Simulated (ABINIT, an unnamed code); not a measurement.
Planning a run of ABINIT 10.8.3 on K2LiGaF6 (Fm-3m). The input:

```
acell 3*1.0 Angstrom
rprim 
  -0.000000000000 4.054210000000 4.054210000000
  4.054210000000 -0.000000000000 4.054210000000
  4.054210000000 4.054210000000 -0.000000000000
ntypat 4
znucl 19 3 31 9
natom 10
typat 1 1 2 3 4 4 4 4 4 4
xred 
  0.750000000000 0.750000000000 0.750000000000
  0.250000000000 0.250000000000 0.250000000000
  0.500000000000 0.500000000000 0.500000000000
  0.000000000000 0.000000000000 0.000000000000
  0.761506000000 0.238494000000 0.238494000000
  0.238494000000 0.238494000000 0.761506000000
  0.238494000000 0.761506000000 0.761506000000
  0.238494000000 0.761506000000 0.238494000000
  0.761506000000 0.238494000000 0.761506000000
  0.761506000000 0.761506000000 0.238494000000
pp_dirpath "pseudos"
pseudos "K.upf, Li.upf, Ga.upf, F.upf"
ecut 45
ngkpt 4 4 4
nshiftk 1
shiftk 0 0 0
kptopt 1
chksymbreak 0
nband 51
occopt 1
tolvrs 1e-10
nstep 60
prtwf 0
optforces 0
optstress 0
indata_prefix "in"
outdata_prefix "out"
tmpdata_prefix "tmp"
```

```sh
OMP_NUM_THREADS=1 mpirun -n 4 abinit run.abi > log
```

Q: Estimate wall time and host memory on 4 MPI ranks of Intel Xeon Platinum 8175M at 2.50GHz (Skylake/Cascade Lake), shared host.

It took 3.2 min; on shared hardware allow 97 s to 6.5 min. Peak host memory was 0.73 GiB.

[Paths, hosts, dates, memory and timing lines, banners, echoed tables and standing remarks are left out of the program output.]

[Logs are printed without paths, hosts, clocks, repeated set-up lines and the standing remarks that a program may print on its own settings, such as how far it seeks lower states.]

[Runs of the session that timed out or met a known fault of the program may be left out.]

[Hosts, paths, dates, database ids (printed as entryN), source tags and the programs' standing remarks are cut or masked in the printed files.]

[G0W0 gaps are taken among the corrected bands and points alone; a level outside them can change the order at an edge.]

[Where the unnamed code stands beside ABINIT at settings called matched, ABINIT's density can come from a denser mesh and the files from another edition; pairs whose starting gaps differed by over 0.03 eV were left out, so agreement reads better than it is.]
